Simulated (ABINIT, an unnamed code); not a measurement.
**CsHgF3 (Pm-3m): the empty states on the mesh step of ABINIT by different routes**

Wanted: parallel efficiency and the cost of each switch for one step on CsHgF3 (Pm-3m).

Method: LDA and many-body steps on it, plane waves, in ABINIT 10.8.3.

## (1) Starting point

The structure is cubic, space group Pm-3m (No. 221). Conventional cell: a = 4.570 Å, b = 4.570 Å, c = 4.570 Å, α = 90.00°, β = 90.00°, γ = 90.00°. Nearest to Cs lie 12 F at 3.23 Å. Nearest to Hg lie 6 F at 2.29 Å. Nearest to F lie 2 Hg at 2.29 Å and 4 Cs at 3.23 Å. Farther neighbours and most contacts between anions are not listed.

The cell and positions come from the Crystallography Open Database and are kept as given unless a step says otherwise. Spin-orbit coupling is left out unless a step names it.

## (2) Base

This step: ABINIT 10.8.3; DFT, LDA, plane waves, norm-conserving pseudopotentials.

The sums over transitions need many empty states on a uniform mesh; this step solves for them.

Contents of run.abi:

```
acell 3*1.0 Angstrom
rprim 
  4.570000000000 0.000000000000 0.000000000000
  0.000000000000 4.570000000000 0.000000000000
  0.000000000000 0.000000000000 4.570000000000
ntypat 3
znucl 55 80 9
natom 5
typat 1 2 3 3 3
xred 
  0.000000000000 0.000000000000 0.000000000000
  0.500000000000 0.500000000000 0.500000000000
  0.000000000000 0.500000000000 0.500000000000
  0.500000000000 0.000000000000 0.500000000000
  0.500000000000 0.500000000000 0.000000000000
pp_dirpath "pseudos"
pseudos "Cs.upf, Hg.upf, F.upf"
ecut 36
ngkpt 2 2 2
nshiftk 1
shiftk 0 0 0
kptopt 1
chksymbreak 0
iscf -2
irdden 1
istwfk *1
nband 105
nbdbuf 8
tolwfr 1e-09
nstep 60
prtvol 0
indata_prefix "in"
outdata_prefix "out"
tmpdata_prefix "tmp"
```

Command:

```sh
OMP_NUM_THREADS=1 mpirun -n 56 abinit run.abi > log
```

Numbers of over 12 decimals in the logs are rounded to 6 here.

Log:

```text
.Version 10.8.3 of ABINIT. v10.8.2 released Aug 2026.

 Symmetries : space group Pm -3 m (#221); Bravais cP (primitive cubic)
[... echo of the input left out ...]
== DATASET  1 ==================================================================
-   mpi_nproc: 56, omp_nthreads: 1 (-1 if OMP is not activated)
-    --> not optimal distribution: autoparal keyword recommended in input file <--

--- !DatasetInfo
iteration_state: {dtset: 1, }
dimensions: {natom: 5, nkpt: 4, mband: 105, nsppol: 1, nspinor: 1, nspden: 1, mpw: 6704, }
cutoff_energies: {ecut:  36.0, pawecutdg:  -1.0, }
electrons: {nelect:   5.00000000E+01, charge:   0.00000000E+00, occopt:   1.00000000E+00, tsmear:   1.00000000E-02, }

 Real(R)+Recip(G) space primitive vectors, cartesian coordinates (Bohr,Bohr^-1):
 R(1)=  8.6360484  0.0000000  0.0000000  G(1)=  0.1157937  0.0000000  0.0000000
 R(2)=  0.0000000  8.6360484  0.0000000  G(2)=  0.0000000  0.1157937  0.0000000
 R(3)=  0.0000000  0.0000000  8.6360484  G(3)=  0.0000000  0.0000000  0.1157937
 Unit cell volume ucvol=  6.4408799E+02 bohr^3
 Angles (23,13,12)=  9.00000000E+01  9.00000000E+01  9.00000000E+01 degrees

 getcut: wavevector=  0.0000  0.0000  0.0000  ngfft=  48  48  48
         ecut(hartree)=     36.000   => boxcut(ratio)=   2.05783

--- Pseudopotential description ------------------------------------------------
- Cs Generated using ONCVPSP code by D. R. Hamann
- 55.00000   9.00000  201201                  znucl, zion, pspdat
12 -1012 3 -1 2328                            pspcod,pspxc,lmax,lloc,mmax
     nproj     2     2     2     2
  pspatm : epsatm=   21.68725381
         --- l  ekb(1:nproj) -->
             0    6.247599    0.778427
             1    6.343167    0.797067
             2    3.778962    0.917083
[...]
pspatm: atomic psp has been read  and splines computed

- Hg Generated using ONCVPSP code by D. R. Hamann
- 80.00000  20.00000  180309                  znucl, zion, pspdat
12 -1012 3 -1 1232                            pspcod,pspxc,lmax,lloc,mmax
     nproj     2     2     2     1
  pspatm : epsatm=   30.57019117
         --- l  ekb(1:nproj) -->
[...]
3    0.991314
 pspatm: atomic psp has been read  and splines computed

- F Generated using ONCVPSP code by D. R. Hamann
-  9.00000   7.00000  201202                  znucl, zion, pspdat
12 -1012 2 -1 824                             pspcod,pspxc,lmax,lloc,mmax
     nproj     2     2     1     0
  pspatm : epsatm=    4.94580260
         --- l  ekb(1:nproj) -->
[...]
2   -2.364936
 pspatm: atomic psp has been read  and splines computed

--------------------------------------------------------------------------------

================================================================================
 prteigrs : about to open file out_EIG
 Non-SCF case, kpt    1 (  0.00000  0.00000  0.00000), residuals and eigenvalues=
  5.68E-10  2.68E-10  4.32E-10  4.88E-10  1.60E-10  1.77E-10  7.66E-10  1.72E-10
  2.10E-10  3.91E-10  7.53E-10  2.53E-10  4.32E-10  6.64E-10  6.96E-10  9.58E-10
  1.08E-10  4.57E-10  4.28E-10  4.97E-10  6.49E-10  7.50E-10  1.92E-10  3.59E-10
[...]
5.04E-06
 -4.0506E+00 -2.1481E+00 -2.1481E+00 -2.1481E+00 -6.8346E-01 -6.7148E-01
 -6.7148E-01 -6.0483E-01 -1.2760E-01 -1.2760E-01 -1.2760E-01 -6.9778E-02
 -6.9778E-02 -6.9778E-02 -5.1170E-02 -5.1170E-02 -4.6449E-02 -4.6449E-02
[...]
1.4983E+00  1.5205E+00  1.5205E+00  1.5205E+00  1.5862E+00  1.5862E+00
  1.5936E+00  1.5936E+00  1.5936E+00  1.6597E+00  1.7117E+00  1.7117E+00
[...]
prteigrs : prtvol=0 or 1, do not print more k-points.

--- !ResultsGS
iteration_state: {dtset: 1, }
comment   : Summary of ground state results
lattice_vectors:
- [  8.6360484,   0.0000000,   0.0000000, ]
- [  0.0000000,   8.6360484,   0.0000000, ]
- [  0.0000000,   0.0000000,   8.6360484, ]
lattice_lengths: [   8.63605,    8.63605,    8.63605, ]
lattice_angles: [ 90.000,  90.000,  90.000, ] # degrees, (23, 13, 12)
lattice_volume:   6.4408799E+02
convergence: {deltae:  0.000E+00, res2:  0.000E+00, residm:  9.963E-10, diffor:  0.000E+00, }
etotal    :  -2.63997381E+02
entropy   :   0.00000000E+00
fermie    :   9.12950212E-02
cartesian_stress_tensor: null
pressure_GPa: null
xred      :
- [  0.0000E+00,   0.0000E+00,   0.0000E+00, Cs]
- [  5.0000E-01,   5.0000E-01,   5.0000E-01, Hg]
- [  0.0000E+00,   5.0000E-01,   5.0000E-01,  F]
- [  5.0000E-01,   0.0000E+00,   5.0000E-01,  F]
- [  5.0000E-01,   5.0000E-01,   0.0000E+00,  F]
cartesian_forces: null
force_length_stats: {min: null, max: null, mean: null, }

 Integrated electronic density in atomic spheres:
 ------------------------------------------------
 Atom  Sphere_radius  Integrated_density
[...]
================================================================================

 ----iterations are completed or convergence reached----

 Mean square residual over all n,k,spin=   49.404E-11; max=  99.628E-11
 reduced coordinates (array xred) for    5 atoms
[...]
0.500000000000      0.000000000000      0.500000000000
       0.500000000000      0.500000000000      0.000000000000

 cartesian coordinates (angstrom) at end:
    1      0.000000     0.000000     0.000000
    2      2.285000     2.285000     2.285000
    3      0.000000     2.285000     2.285000
    4      2.285000     0.000000     2.285000
    5      2.285000     2.285000     0.000000
 length scales=  1.889726125908  1.889726125908  1.889726125908 bohr
              =  1.000000000000  1.000000000000  1.000000000000 angstroms
 prteigrs : about to open file out_EIG
 Eigenvalues (hartree) for nkpt=   4  k points:
 kpt#   1, nband=105, wtk=  0.12500, kpt=  0.0000  0.0000  0.0000 (reduced coord)
[...]
1.49834    1.49834    1.49834    1.52051    1.52051    1.52051    1.58625    1.58625
   1.59363    1.59363    1.59363    1.65973    1.71170    1.71171    1.71364    1.75043
   1.75043
 prteigrs : prtvol=0 or 1, do not print more k-points.

== END DATASET(S) ==============================================================
================================================================================

 -outvars: echo values of variables after computation  --------
            nband         105
             nkpt           4
          spgroup         221
 [... the other variables as echoed above ...]

 Calculation completed.
```

Run time: 41 s. Hardware: 56 MPI ranks of Arm Neoverse N1, host not shared; peak memory 3.4 GiB.

This step gave:

```yaml
gap: 0.4452 eV
k_of_the_valence_top: 0.5, 0.5, 0
k_of_the_conduction_bottom: 0, 0, 0
least_direct_gap: 2.582 eV
k_points_computed: 4
lowest_point_of_the_top_converged_band_above_the_valence_top: 40.88 eV
```

On this mesh the gap is 0.445 eV.

The density comes from a self-consistent run that is not shown.

## (3) Ranks (8 × 1)

run.abi is that of step 2.

Command:

```sh
OMP_NUM_THREADS=1 mpirun -n 8 abinit run.abi > log
```

Log:

```text
.Version 10.8.3 of ABINIT. v10.8.2 released Aug 2026.

 Symmetries : space group Pm -3 m (#221); Bravais cP (primitive cubic)
[... echo of the input left out ...]
== DATASET  1 ==================================================================
-   mpi_nproc: 8, omp_nthreads: 1 (-1 if OMP is not activated)
-    --> not optimal distribution: autoparal keyword recommended in input file <--

--- !DatasetInfo
iteration_state: {dtset: 1, }
dimensions: {natom: 5, nkpt: 4, mband: 105, nsppol: 1, nspinor: 1, nspden: 1, mpw: 6704, }
cutoff_energies: {ecut:  36.0, pawecutdg:  -1.0, }
[...]
1.49834    1.49834    1.49834    1.52051    1.52051    1.52051    1.58625    1.58625
   1.59363    1.59363    1.59363    1.65973    1.71170    1.71171    1.71364    1.75043
   1.75043
 prteigrs : prtvol=0 or 1, do not print more k-points.

== END DATASET(S) ==============================================================
================================================================================

 -outvars: echo values of variables after computation  --------
            nband         105
             nkpt           4
          spgroup         221
 [... the other variables as echoed above ...]

 Calculation completed.
```

Elapsed: 41 s, on 8 MPI ranks; peak memory 0.58 GiB.

Numbers from this step:

| Item | Value |
| --- | --- |
| gap | 0.4452 eV |
| k of the valence top | 0.5, 0.5, 0 |
| k of the conduction bottom | 0, 0, 0 |
| least direct gap | 2.582 eV |
| k points computed | 4 |
| lowest point of the top converged band, above the valence top | 40.88 eV |

On this mesh the gap is 0.445 eV.

## (4) Ranks (16 × 1)

run.abi is that of step 3.

Command:

```sh
OMP_NUM_THREADS=1 mpirun -n 16 abinit run.abi > log
```

Log:

```text
.Version 10.8.3 of ABINIT. v10.8.2 released Aug 2026.

 Symmetries : space group Pm -3 m (#221); Bravais cP (primitive cubic)
[... echo of the input left out ...]
== DATASET  1 ==================================================================
-   mpi_nproc: 16, omp_nthreads: 1 (-1 if OMP is not activated)
-    --> not optimal distribution: autoparal keyword recommended in input file <--

--- !DatasetInfo
iteration_state: {dtset: 1, }
dimensions: {natom: 5, nkpt: 4, mband: 105, nsppol: 1, nspinor: 1, nspden: 1, mpw: 6704, }
cutoff_energies: {ecut:  36.0, pawecutdg:  -1.0, }
[...]
1.49834    1.49834    1.49834    1.52051    1.52051    1.52051    1.58625    1.58625
   1.59363    1.59363    1.59363    1.65973    1.71170    1.71171    1.71364    1.75043
   1.75043
 prteigrs : prtvol=0 or 1, do not print more k-points.

== END DATASET(S) ==============================================================
================================================================================

 -outvars: echo values of variables after computation  --------
            nband         105
             nkpt           4
          spgroup         221
 [... the other variables as echoed above ...]

 Calculation completed.
```

Wall time 41 s (16 MPI ranks); peak memory 1 GiB.

This step gave:

```
gap                                                           : 0.4452 eV
k of the valence top                                          : 0.5, 0.5, 0
k of the conduction bottom                                    : 0, 0, 0
least direct gap                                              : 2.582 eV
k points computed                                             : 4
lowest point of the top converged band, above the valence top : 40.88 eV
```

On this mesh the gap is 0.445 eV.

## (5) LOBPCG

Changes to run.abi since step 4:

```diff
@@ -31,2 +31,7 @@
 prtvol 0
+wfoptalg 114
+paral_kgb 1
+np_spkpt 4
+npband 1
+npfft 1
 indata_prefix "in"
```

Command:

```sh
OMP_NUM_THREADS=1 mpirun -n 4 abinit run.abi > log
```

Log:

```text
.Version 10.8.3 of ABINIT. v10.8.2 released Aug 2026.

 Symmetries : space group Pm -3 m (#221); Bravais cP (primitive cubic)
[... echo of the input left out ...]
== DATASET  1 ==================================================================
-   mpi_nproc: 4, omp_nthreads: 1 (-1 if OMP is not activated)

--- !DatasetInfo
iteration_state: {dtset: 1, }
dimensions: {natom: 5, nkpt: 4, mband: 105, nsppol: 1, nspinor: 1, nspden: 1, mpw: 6704, }
cutoff_energies: {ecut:  36.0, pawecutdg:  -1.0, }
[...]
1.49834    1.49834    1.49834    1.52051    1.52051    1.52051    1.58625    1.58625
   1.59363    1.59363    1.59363    1.65973    1.71170    1.71170    1.71172    1.75043
   1.75043
 prteigrs : prtvol=0 or 1, do not print more k-points.

== END DATASET(S) ==============================================================
================================================================================

 -outvars: echo values of variables after computation  --------
            nband         105
             nkpt           4
          spgroup         221
 [... the other variables as echoed above ...]

 Calculation completed.
```

It took 45 s on 4 MPI ranks; peak memory 0.77 GiB.

This step gave:

```yaml
gap: 0.4452 eV
k_of_the_valence_top: 0.5, 0.5, 0
k_of_the_conduction_bottom: 0, 0, 0
least_direct_gap: 2.582 eV
k_points_computed: 4
lowest_point_of_the_top_converged_band_above_the_valence_top: 40.88 eV
```

On this mesh the gap is 0.445 eV.

## (6) Chebyshev filtering

Changes to run.abi since step 5:

```diff
@@ -31,3 +31,3 @@
 prtvol 0
-wfoptalg 114
+wfoptalg 111
 paral_kgb 1
```

Log:

```text
.Version 10.8.3 of ABINIT. v10.8.2 released Aug 2026.

 Symmetries : space group Pm -3 m (#221); Bravais cP (primitive cubic)
[... echo of the input left out ...]
== DATASET  1 ==================================================================
-   mpi_nproc: 4, omp_nthreads: 1 (-1 if OMP is not activated)

--- !DatasetInfo
iteration_state: {dtset: 1, }
dimensions: {natom: 5, nkpt: 4, mband: 105, nsppol: 1, nspinor: 1, nspden: 1, mpw: 6704, }
cutoff_energies: {ecut:  36.0, pawecutdg:  -1.0, }
[...]
1.49834    1.49834    1.49834    1.52051    1.52051    1.52051    1.58625    1.58625
   1.59363    1.59363    1.59363    1.65973    1.71171    1.71172    1.71379    1.75058
   1.75067
 prteigrs : prtvol=0 or 1, do not print more k-points.

== END DATASET(S) ==============================================================
================================================================================

 -outvars: echo values of variables after computation  --------
            nband         105
             nkpt           4
          spgroup         221
 [... the other variables as echoed above ...]

 Calculation completed.
```

It took 2.1 min on 4 MPI ranks; peak memory 0.6 GiB.

Numbers from this step:

```yaml
gap: 0.4452 eV
k_of_the_valence_top: 0.5, 0.5, 0
k_of_the_conduction_bottom: 0, 0, 0
least_direct_gap: 2.582 eV
k_points_computed: 4
lowest_point_of_the_top_converged_band_above_the_valence_top: 40.88 eV
```

On this mesh the gap is 0.445 eV.

## (7) Line minimisations

Changes to run.abi since step 6:

```diff
@@ -31,7 +31,3 @@
 prtvol 0
-wfoptalg 111
-paral_kgb 1
-np_spkpt 4
-npband 1
-npfft 1
+nline 2
 indata_prefix "in"
```

Command:

```sh
OMP_NUM_THREADS=1 mpirun -n 56 abinit run.abi > log
```

Log:

```text
.Version 10.8.3 of ABINIT. v10.8.2 released Aug 2026.

 Symmetries : space group Pm -3 m (#221); Bravais cP (primitive cubic)
[... echo of the input left out ...]
== DATASET  1 ==================================================================
-   mpi_nproc: 56, omp_nthreads: 1 (-1 if OMP is not activated)
-    --> not optimal distribution: autoparal keyword recommended in input file <--

--- !DatasetInfo
iteration_state: {dtset: 1, }
dimensions: {natom: 5, nkpt: 4, mband: 105, nsppol: 1, nspinor: 1, nspden: 1, mpw: 6704, }
cutoff_energies: {ecut:  36.0, pawecutdg:  -1.0, }
[...]
1.49834    1.49834    1.49834    1.52051    1.52051    1.52051    1.58625    1.58625
   1.59363    1.59363    1.59363    1.65973    1.71170    1.71178    1.71670    1.75043
   1.75049
 prteigrs : prtvol=0 or 1, do not print more k-points.

== END DATASET(S) ==============================================================
================================================================================

 -outvars: echo values of variables after computation  --------
            nband         105
             nkpt           4
          spgroup         221
 [... the other variables as echoed above ...]

 Calculation completed.
```

It took 62 s on 56 MPI ranks; peak memory 3.4 GiB; 58 min of CPU time.

This step gave:

* gap: 0.4452 eV
* k of the valence top: 0.5, 0.5, 0
* k of the conduction bottom: 0, 0, 0
* least direct gap: 2.582 eV
* k points computed: 4
* lowest point of the top converged band, above the valence top: 40.88 eV

On this mesh the gap is 0.445 eV.

(Continued in part 2 of 2.)

[Paths, hosts, dates, memory and timing lines, banners, echoed tables and standing remarks are left out of the program output.]

[Logs are printed without paths, hosts, clocks, repeated set-up lines and the standing remarks that a program may print on its own settings, such as how far it seeks lower states.]

[Runs of the session that timed out or met a known fault of the program may be left out.]

[Hosts, paths, dates, database ids (printed as entryN), source tags and the programs' standing remarks are cut or masked in the printed files.]

[G0W0 gaps are taken among the corrected bands and points alone; a level outside them can change the order at an edge.]

[Where the unnamed code stands beside ABINIT at settings called matched, ABINIT's density can come from a denser mesh and the files from another edition; pairs whose starting gaps differed by over 0.03 eV were left out, so agreement reads better than it is.]
